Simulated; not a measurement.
**MnAu2: Hubbard U from linear response**

Aim: a Hubbard U for Mn in MnAu2 from linear response, and how it converges.

Calculated with an electronic-structure code; functionals named at each step; plane waves, collinear spin, no spin–orbit coupling.

This is a report of a sequence of runs, with most program output left out.

The database entry behind the starting cell differs from later determinations by our own check (an axis about 1.9 % short against later determinations), so it need not match the best structure at ambient conditions.

In doubt: warnings of the run leave room for a lower electronic state (in some of the runs), so energies may not be the lowest and differences between runs may mislead.

## 1. The structure

Symmetry: I4/mmm, No. 139, tetragonal system. Conventional cell: a = 3.363 Å, b = 3.363 Å, c = 8.592 Å, α = 90.00°, β = 90.00°, γ = 90.00°. Mn has 10 Au at 2.70 to 3.01 Å nearest. Nearest to Au lie 5 Au at 2.58 to 2.93 Å and 5 Mn at 2.70 to 3.01 Å. Farther neighbours are not listed.

Coordinates:

```cif
data_structure
_symmetry_space_group_name_H-M 'I4/mmm'
_symmetry_Int_Tables_number 139
_cell_length_a 3.3630
_cell_length_b 3.3630
_cell_length_c 8.5920
_cell_angle_alpha 90.000
_cell_angle_beta 90.000
_cell_angle_gamma 90.000
_cell_volume 97.17
loop_
_atom_site_label
_atom_site_type_symbol
_atom_site_symmetry_multiplicity
_atom_site_Wyckoff_symbol
_atom_site_fract_x
_atom_site_fract_y
_atom_site_fract_z
_atom_site_occupancy
Mn1 Mn 2 a 0.00000 0.00000 0.00000 1
Au1 Au 4 e 0.00000 0.00000 0.35000 1
```

## 2. Choosing the state

The response depends on the magnetic state, so a state is chosen first.

3 starts were run under PBE; the lowest per atom is taken, and its run is shown. Energies are taken at zero occupation width.

File input.yaml:

```yaml
crystal:
  lattice:
    - [-1.6815, 1.6815, 4.296]
    - [1.6815, -1.6815, 4.296]
    - [1.6815, 1.6815, -4.296]
  atoms:
    - { symbol: Mn, position: [0.0, 0.0, 0.0], spin: 3.5 }
    - { symbol: Au, position: [0.35, 0.35, 0.0] }
    - { symbol: Au, position: [0.65, 0.65, 0.0] }
magnetization:
  spin_polarized: true
kpoints:
  mp_grid: { grid: [16, 16, 16] }
hamiltonian:
  xc: pbe
scf:
  occupations: { method: fermi_dirac, width: 0.09 }
output:
  eigenvalues: true
```

Started as:

```console
dft run input.yaml --threads 4 --pin off --max-ram 8192MiB --backend cpu --events-out ev --progress --plain --runs-dir out
```

Elapsed: 32 s, on 4 threads of Arm Neoverse V1, shared host; peak memory 0.91 GiB.

```csv
start,atoms,final state,energy (meV an atom)
parallel +,3,ferromagnetic,0.0
"compensated q=(1/2,1/2,1/2) +−",6,antiferromagnetic,43.1
"compensated q=(0,0,1/2) +−",6,antiferromagnetic,67.4
```

Spin moment in the sphere by atom:

```csv
atom,spin moment in the sphere (μB)
Mn1,3.80
Au2,0.08
Au3,0.08
```

Spin density of the compensated q=(1/2,1/2,1/2) +− start:

Spin density in the ab plane at fractional z = 0.000, with atoms of Mn and Au within 0.2 Å of it.

Values in e/Å³, 13 rows by 16 columns, each cell a mean:
```
 4.5  2.0  0.1  0.0  0.0  0.0  0.0 -0.9 -4.5 -2.0 -0.1  0.0  0.0  0.0  0.0  0.9
 0.5  1.4  0.5  0.1  0.0  0.0  0.0  0.0 -0.5 -1.4 -0.5 -0.1  0.0  0.0  0.0  0.0
 0.0  0.1  0.3  0.1  0.0  0.0  0.0  0.0  0.0 -0.1 -0.3 -0.1  0.0  0.0  0.0  0.0
 0.0  0.0  0.0  0.1  0.0  0.0  0.0  0.0  0.0  0.0  0.0 -0.1  0.0  0.0  0.0  0.0
 0.0  0.0  0.0  0.0  0.0  0.0  0.0  0.0  0.0  0.0  0.0  0.0  0.0  0.0  0.0  0.0
 0.0  0.0  0.0  0.0  0.0  0.0  0.0  0.0  0.0  0.0  0.0  0.0  0.0  0.0  0.0  0.0
 0.0  0.0  0.0  0.0  0.0  0.0  0.0  0.0  0.0  0.0  0.0  0.0  0.0  0.0  0.0  0.0
 0.0  0.0  0.0  0.0  0.0  0.0  0.0  0.0  0.0  0.0  0.0  0.0  0.0  0.0  0.0  0.0
 0.0  0.0  0.0  0.0  0.0  0.0  0.0  0.0  0.0  0.0  0.0  0.0  0.0  0.0  0.0  0.0
 0.0  0.0  0.0  0.0 -0.1 -0.1  0.0  0.0  0.0  0.0  0.0  0.0  0.1  0.1  0.0  0.0
 0.0  0.0  0.0  0.0 -0.1 -0.3 -0.3 -0.1  0.0  0.0  0.0  0.0  0.1  0.3  0.3  0.1
 0.2  0.0  0.0  0.0  0.0 -0.2 -1.5 -1.5 -0.2  0.0  0.0  0.0  0.0  0.2  1.5  1.5
 3.0  0.2  0.0  0.0  0.0  0.0 -0.7 -4.7 -3.0 -0.2  0.0  0.0  0.0  0.0  0.7  4.7
```
Columns run along a (9.8 Å), rows up along b (8.6 Å). Atoms in or near the plane, at fractional coordinates: Mn at (0.00, 0.00), Mn at (0.50, 0.00), Au at (0.00, 0.35), Au at (0.50, 0.35), Au at (0.00, 0.65), Au at (0.50, 0.65).

## 3. PBE

A run without U, to see what the plain functional makes of this start.

File input.yaml:

```yaml
crystal:
  lattice:
    - [-1.6815, 1.6815, 4.296]
    - [1.6815, -1.6815, 4.296]
    - [1.6815, 1.6815, -4.296]
  atoms:
    - { symbol: Mn, position: [0.0, 0.0, 0.0], spin: 4.2 }
    - { symbol: Au, position: [0.35, 0.35, 0.0] }
    - { symbol: Au, position: [0.65, 0.65, 0.0] }
magnetization:
  spin_polarized: true
kpoints:
  mp_grid: { grid: [17, 17, 17] }
hamiltonian:
  xc: pbe
scf:
  occupations: { method: fermi_dirac, width: 0.1 }
output:
  eigenvalues: true
```

It took 35 s on 4 threads; peak memory 1 GiB.

Numbers from this step:

| Property | Result |
| --- | --- |
| magnetization | 4.004 μB |
| final state | ferromagnetic |
| largest moment | 3.802 μB |

## 4. Another input

The input is changed on purpose, to see how the run answers a poor choice.

Edit input.yaml of step 3 so:

```diff
@@ -16,3 +16,3 @@
 scf:
-  occupations: { method: fermi_dirac, width: 0.1 }
+  max_iter: 75
 output:
```

Elapsed: 0.02 s, on 4 threads; peak memory 0.016 GiB.

The program refused the input before any cycle.

The program's message: “Error: YAML parse error: `scf.occupations.method` is required: fixed only where the cell keeps a band gap throughout the run, explicit beside scf.occupations.values (under evaluate: without them), els …”

The change that led to it: scf.occupations = null.

## 5. PBE, one cell

The cheapest recipe shifts the site in the one cell.

input.yaml, the sections that differ from step 4:

```yaml
kpoints:
  mp_grid: { grid: [12, 12, 12] }
hamiltonian:
  xc: pbe
  hubbard:
    sites: [{ species: Mn, l: d, u_eff: linear-response }]
    projectors: ortho-atomic
scf:
  occupations: { method: fermi_dirac, width: 0.1 }
# crystal, magnetization, output: as in step 4
```

The job ended after 40 s (4 threads; peak memory 0.84 GiB).

Bare and screened response, and U:

```csv
site,electrons,χ₀ (1/eV),χ (1/eV),U (eV)
Mn1,5.681,-0.3250,-0.1515,3.52
```

For Mn1 the on-site elements alone give 1/χ₀ − 1/χ = 3.52 eV, the inverses of the full matrices 3.52 eV, and the program reports 3.52 eV. The state, moments and gap printed next belong to the closing SCF at this U.

This step gave:

```
magnetization  : 4.391 μB
final state    : ferromagnetic
largest moment : 4.233 μB
```

U on Mn is 3.52 eV. All images of the site are shifted together here, so the value is not converged.

## 6. PBE, q-mesh 3×3×3

A mesh of wavevectors stands for a supercell in which the shifted site is farther from its images.

Edit input.yaml of step 5 so:

```diff
@@ -18,2 +18,3 @@
     projectors: ortho-atomic
+    lr: { qmesh: [3, 3, 3] }
 scf:
```

Run time: 12 min. Hardware: 4 threads; peak memory 4.1 GiB.

Site by site:

```csv
site,electrons,χ₀ (1/eV),χ (1/eV),U (eV)
Mn1,5.681,-0.5595,-0.1757,3.90
```

For Mn1 the on-site elements alone give 1/χ₀ − 1/χ = 3.90 eV, the inverses of the full matrices 3.89 eV, and the program reports 3.90 eV, after an interpolation towards a dense mesh that it makes on unshifted meshes and on single cells of several shells. The state, moments and gap printed next belong to the closing SCF at this U.

Read from the output:

```
magnetization  : 4.426 μB
final state    : ferromagnetic
largest moment : 4.267 μB
```

U on Mn is 3.90 eV here against 3.52 eV (+11 %) in the run that differs in the way the response is sampled alone (PBE, one cell), at 19 times its CPU time. Only one of the two values carries the program's interpolation, which is part of the difference.

## 7. PBE, shifted q-mesh 3×3×3

A mesh of wavevectors stands for a supercell in which the shifted site is farther from its images; shifted off q = 0, it leaves out the wavevector at which all images move together.

Edit input.yaml of step 6 so:

```diff
@@ -18,3 +18,3 @@
     projectors: ortho-atomic
-    lr: { qmesh: [3, 3, 3] }
+    lr: { qmesh: [3, 3, 3], qmesh_shift: [0.5, 0.5, 0.5] }
 scf:
```

Run time: 12 min. Hardware: 4 threads; peak memory 4.1 GiB.

Bare and screened response, and U:

```csv
site,electrons,χ₀ (1/eV),χ (1/eV),U (eV)
Mn1,5.681,-0.5644,-0.1759,3.92
```

For Mn1 the on-site elements alone give 1/χ₀ − 1/χ = 3.91 eV, the inverses of the full matrices 3.92 eV, and the program reports 3.92 eV. The state, moments and gap printed next belong to the closing SCF at this U.

Numbers from this step:

- magnetization: 4.428 μB
- final state: ferromagnetic
- largest moment: 4.268 μB

U on Mn is 3.92 eV here against 3.90 eV (+0.5 %) in the run that differs in the way the response is sampled alone (PBE, q-mesh 3×3×3), at 0.99 times its CPU time. Only one of the two values carries the program's interpolation, which is part of the difference.

## 8. PBE, one cell, self-consistent

The one-shot value comes from a state without U, which may be far from the corrected one. Cycling feeds each U back until it stands.

Edit input.yaml of step 7 so:

```diff
@@ -16,5 +16,5 @@
   hubbard:
-    sites: [{ species: Mn, l: d, u_eff: linear-response }]
+    sites: [{ species: Mn, l: d, u_eff: self-consistent }]
     projectors: ortho-atomic
-    lr: { qmesh: [3, 3, 3], qmesh_shift: [0.5, 0.5, 0.5] }
+    lr: { max_cycles: 12 }
 scf:
```

The job ended after 2.6 min (4 threads; peak memory 0.85 GiB; 9.9 min of CPU time).

U by cycle:

```csv
cycle,U put in (eV),largest change (eV)
1,0,3.5
2,3.52,0.74
3,2.78,0.10
4,2.88,0.012
5,2.87,0.0015
```

The response of each shell:

```csv
site,electrons,χ₀ (1/eV),χ (1/eV),U (eV)
Mn1,5.512,-0.2231,-0.1360,2.87
```

For Mn1 the on-site elements alone give 1/χ₀ − 1/χ = 2.87 eV, the inverses of the full matrices 2.87 eV, and the program reports 2.87 eV. The state, moments and gap printed next belong to the closing SCF at this U.

This step gave:

```yaml
magnetization: 4.329 μB
final_state: ferromagnetic
largest_moment: 4.171 μB
```

U on Mn is 2.87 eV here against 3.52 eV (-18 %) in the run that differs in self-consistency alone (PBE, one cell), at 3.9 times its CPU time. Both come from one cell, whose images are shifted too.

## 9. PBE, q-mesh 3×3×3, atomic projectors

The orbitals on which electrons are counted define U, so another set of projectors gives another number.

Edit input.yaml of step 8 so:

```diff
@@ -16,5 +16,5 @@
   hubbard:
-    sites: [{ species: Mn, l: d, u_eff: self-consistent }]
-    projectors: ortho-atomic
-    lr: { max_cycles: 12 }
+    sites: [{ species: Mn, l: d, u_eff: linear-response }]
+    projectors: atomic
+    lr: { qmesh: [3, 3, 3] }
 scf:
```

It took 12 min on 4 threads; peak memory 4.1 GiB; 49 min of CPU time.

The response of each shell:

```csv
site,electrons,χ₀ (1/eV),χ (1/eV),U (eV)
Mn1,5.933,-0.5711,-0.2022,3.19
```

For Mn1 the on-site elements alone give 1/χ₀ − 1/χ = 3.19 eV, the inverses of the full matrices 3.18 eV, and the program reports 3.19 eV, after an interpolation towards a dense mesh that it makes on unshifted meshes and on single cells of several shells. The state, moments and gap printed next belong to the closing SCF at this U.

Read from the output:

- magnetization: 4.317 μB
- final state: ferromagnetic
- largest moment: 4.173 μB

U on Mn is 3.19 eV here against 3.90 eV (-18 %) in the run that differs in the projectors alone (PBE, q-mesh 3×3×3), at 1.0 times its CPU time.

## 10. PBE, q-mesh 3×3×3, cutoff 350 eV, SCF threshold 1e-09 eV

A mesh of wavevectors stands for a supercell in which the shifted site is farther from its images. Changed on purpose: cutoff 350 eV, SCF threshold 1e-09 eV.

Edit input.yaml of step 9 so:

```diff
@@ -17,3 +17,3 @@
     sites: [{ species: Mn, l: d, u_eff: linear-response }]
-    projectors: atomic
+    projectors: ortho-atomic
     lr: { qmesh: [3, 3, 3] }
@@ -21,3 +21,6 @@
   occupations: { method: fermi_dirac, width: 0.1 }
+  convergence: { dr2_threshold: 1.0e-09 }
 output:
   eigenvalues: true
+basis:
+  ecutwfc: 350.0
```

The job ended after 8.5 min (4 threads; peak memory 3.3 GiB; 34 min of CPU time).

The run finished with changed settings (ecut = 350 and dr2 = 1e-09); it serves as a test.

It printed U = 3.88 eV for Mn.

## 11. PBE, q-mesh 4×4×4

Edit input.yaml of step 10 so:

```diff
@@ -18,9 +18,6 @@
     projectors: ortho-atomic
-    lr: { qmesh: [3, 3, 3] }
+    lr: { qmesh: [4, 4, 4] }
 scf:
   occupations: { method: fermi_dirac, width: 0.1 }
-  convergence: { dr2_threshold: 1.0e-09 }
 output:
   eigenvalues: true
-basis:
-  ecutwfc: 350.0
```

The job ended after 18 min (4 threads; peak memory 6.5 GiB).

The run was stopped unfinished when the time set aside for it ran out, so what it printed is not taken as a result.

## 12. Comparison

```csv
run,k-mesh,state of the response,U(Mn) (eV),largest moment at that U (μB),CPU time
PBE,17×17×17,-,0,3.80,2.1 min
"PBE, one cell",12×12×12,chosen order,3.52,4.23,2.5 min
"PBE, q-mesh 3×3×3",12×12×12,chosen order,3.90,4.27,49 min
"PBE, shifted q-mesh 3×3×3",12×12×12,chosen order,3.92,4.27,48 min
"PBE, one cell, self-consistent",12×12×12,chosen order,2.87,4.17,9.9 min
"PBE, q-mesh 3×3×3, atomic projectors",12×12×12,chosen order,3.19,4.17,49 min
```

## 13. What came out

| Quantity | Value |
| --- | --- |
| U(Mn), one-shot value on the finest mesh | 3.92 eV |
| U(Mn), self-consistent (one cell) | 2.87 eV |
| range of U(Mn) over these recipes | 2.87 to 3.92 eV |

In words: Linear response puts U for Mn in MnAu2 at 3.9 eV (PBE, shifted q-mesh 3×3×3), and the recipes tried spread from 2.9 to 3.9 eV. The cheapest one-shot value (PBE, one cell) is 3.52 eV and that on the finest mesh (PBE, shifted q-mesh 3×3×3) 3.92 eV, -10 % apart, at 19 times the CPU time. Iterating U to self-consistency took 5 cycles and ends at 2.87 eV, against 3.52 eV in one shot on the same sampling. The magnetic states on which the responses were measured: chosen order; 3 starts finished among the 3 run to choose the order.

[Logs and program files are shortened in this print: banners, set-up blocks, solver, clock and traceback lines can be left out without a mark of their own.]

[Logs are printed without paths, hosts, clocks, repeated set-up lines and the standing remarks that a program may print on its own settings, such as how far it seeks lower states.]

[Hosts, paths, dates, database ids (printed as entryN), source tags and the programs' standing remarks are cut or masked in the printed files.]

[Where a cell is said to come from a database of computed structures, the database is the Materials Project.]
